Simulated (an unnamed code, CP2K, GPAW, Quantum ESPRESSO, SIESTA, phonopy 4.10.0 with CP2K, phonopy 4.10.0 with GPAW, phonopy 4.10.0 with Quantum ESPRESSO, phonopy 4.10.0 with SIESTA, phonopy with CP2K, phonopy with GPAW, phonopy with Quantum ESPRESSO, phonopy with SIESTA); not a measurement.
**GaAs (F-43m): modes at Γ in several programs**

Wanted: relaxed cell and Γ modes of GaAs (F-43m), from more than one program.

Method: DFT LDA, scalar-relativistic, plane waves, JTH PAW pseudopotentials (first level), in Quantum ESPRESSO 7.5.

### 1. Set-up

Symmetry: F-43m, No. 216, cubic system. The conventional cell has a = 5.654 Å, b = 5.654 Å, c = 5.654 Å, α = 90.00°, β = 90.00°, γ = 90.00°. Ga has 4 As at 2.45 Å nearest. Nearest to As lie 4 Ga at 2.45 Å. Farther neighbours are not listed.

Structure file:

```cif
data_structure
_symmetry_space_group_name_H-M 'F-43m'
_symmetry_Int_Tables_number 216
_cell_length_a 5.6537
_cell_length_b 5.6537
_cell_length_c 5.6537
_cell_angle_alpha 90.000
_cell_angle_beta 90.000
_cell_angle_gamma 90.000
_cell_volume 180.72
loop_
_atom_site_label
_atom_site_type_symbol
_atom_site_symmetry_multiplicity
_atom_site_Wyckoff_symbol
_atom_site_fract_x
_atom_site_fract_y
_atom_site_fract_z
_atom_site_occupancy
Ga1 Ga 4 a 0.00000 0.00000 0.00000 1
As1 As 4 d 0.25000 0.25000 0.75000 1
```

### 2. A first look

A cheap run with smearing and empty bands tells whether the crystal has a gap, which sets the smearing width and the k meshes later on.

This step: DFT LDA, scalar-relativistic, plane waves, PAW; PAW set soft_1 (unnamed code).

The input, input.yaml:

```yaml
crystal:
  lattice:
    - [-2.82685, 0.0, 2.82685]
    - [0.0, 2.82685, 2.82685]
    - [-2.82685, 2.82685, 0.0]
  atoms:
    - { symbol: Ga, position: [0.0, 0.0, 0.0] }
    - { symbol: As, position: [0.25, 0.25, 0.25] }
kpoints:
  mp_grid: { grid: [6, 6, 6] }
hamiltonian:
  xc: lda
  pseudopotentials: { kind: paw, paw: { folder: soft_1 }, xc_functional: pbe }
scf:
  occupations: { method: gaussian, width: 0.1 }
output:
  forces: true
  stress: true
  eigenvalues: true
```

On the command line:

```console
dft run input.yaml --threads 4 --pin off --max-ram 9216MiB --backend cpu --events-out ev --progress --plain --runs-dir out
```

Planned after this: the level's own cell, Quantum ESPRESSO LDA; forces on displaced atoms, Quantum ESPRESSO LDA (own cell); from forces to phonons, Quantum ESPRESSO LDA (own cell); displaced cells, GPAW LDA; force constants by phonopy, GPAW LDA; the two compared: Quantum ESPRESSO LDA JTH PAW 50 (own cell) and GPAW LDA 500; relaxing the cell, SIESTA LDA DZP; displaced cells, SIESTA LDA DZP (own cell); from forces to phonons, SIESTA LDA DZP (own cell); the two compared: Quantum ESPRESSO LDA JTH PAW 50 (own cell) and SIESTA LDA DZP (own cell); forces on displaced atoms, CP2K LDA DZVP-MOLOPT-SR-GTH; force constants by phonopy, CP2K LDA DZVP-MOLOPT-SR-GTH; the two compared: Quantum ESPRESSO LDA JTH PAW 50 (own cell) and CP2K LDA DZVP-MOLOPT-SR-GTH 1200; the ladder. Settings of the main run: X LDA, P JTH PAW, cutoff 50 Ry, smearing width 0.002 Ry, 10×10×10 k-mesh, own relaxed cell on, 1×1×1 supercell, displacement 0.01 Å, n displaced cells 2.

Q: Predict the highest and lowest optical mode, Quantum ESPRESSO LDA JTH PAW 50 (own cell); and highest optical zone-centre mode (first level).

2 atoms give 6 modes, of which three are translations at zero and 3 are optical. In the optical mode the centre of mass rests, so Ga takes the share M(As)/(M(Ga) + M(As)) = 52 % of the kinetic energy. With Quantum ESPRESSO LDA the optical modes of GaAs at the zone centre lie at 269 cm⁻¹, so it is stable at Γ. Without the LO-TO term the highest polar mode is the transverse one.

```
highest and lowest optical mode, Quantum ESPRESSO LDA JTH PAW 50 (own cell) : 269 and 269 cm⁻¹
highest and lowest optical mode, GPAW LDA 500                               : 280 and 280 cm⁻¹
highest and lowest optical mode, SIESTA LDA DZP (own cell)                  : 285 and 285 cm⁻¹
highest and lowest optical mode, CP2K LDA DZVP-MOLOPT-SR-GTH 1200           : 276 and 276 cm⁻¹
highest optical zone-centre mode (no LO-TO term) (first level)              : 269.0 cm⁻¹
```

In the first level's cell, CP2K LDA DZVP-MOLOPT-SR-GTH 1200 misses Quantum ESPRESSO LDA JTH PAW 50 by 2.6 %, and GPAW LDA 500, the farthest, misses it by 4.0 % of its highest frequency (root mean square). Each in its own relaxed cell, SIESTA LDA DZP misses Quantum ESPRESSO LDA JTH PAW 50 by 6.1 % of its highest frequency (root mean square). Of the further levels GPAW LDA 500 and CP2K LDA DZVP-MOLOPT-SR-GTH 1200 stand closest, 1.4 % apart by the same measure, nearer to each other than either is to the first. No row of the table has an imaginary mode at the zone centre; other wavevectors were not solved. No LO-TO term was added to the displaced-cell results, so polar modes near Γ lack their splitting. These are harmonic frequencies at zero temperature: anharmonic shifts and linewidths and thermal expansion are left out. The unnamed code's run uses PAW files made for PBE under another functional.

Wall times in the study that this comes from, which may hold more runs than are used here (LDA, GaAs, 2 atoms), on shared hosts:

| program | run | k-mesh | cutoff | basis | supercell | hardware | wall time |
| --- | --- | --- | --- | --- | --- | --- | --- |
| unnamed code | SCF | 6×6×6 | 420 eV | – | – | 4 threads of AMD EPYC 9B45 (Zen 5) | 0.37 s |

[Host names and launcher messages were left out of these logs when they were recorded.]

[Logs are printed without paths, hosts, clocks, repeated set-up lines and the standing remarks that a program may print on its own settings, such as how far it seeks lower states.]

[Hosts, paths, dates, database ids (printed as entryN), source tags and the programs' standing remarks are cut or masked in the printed files.]
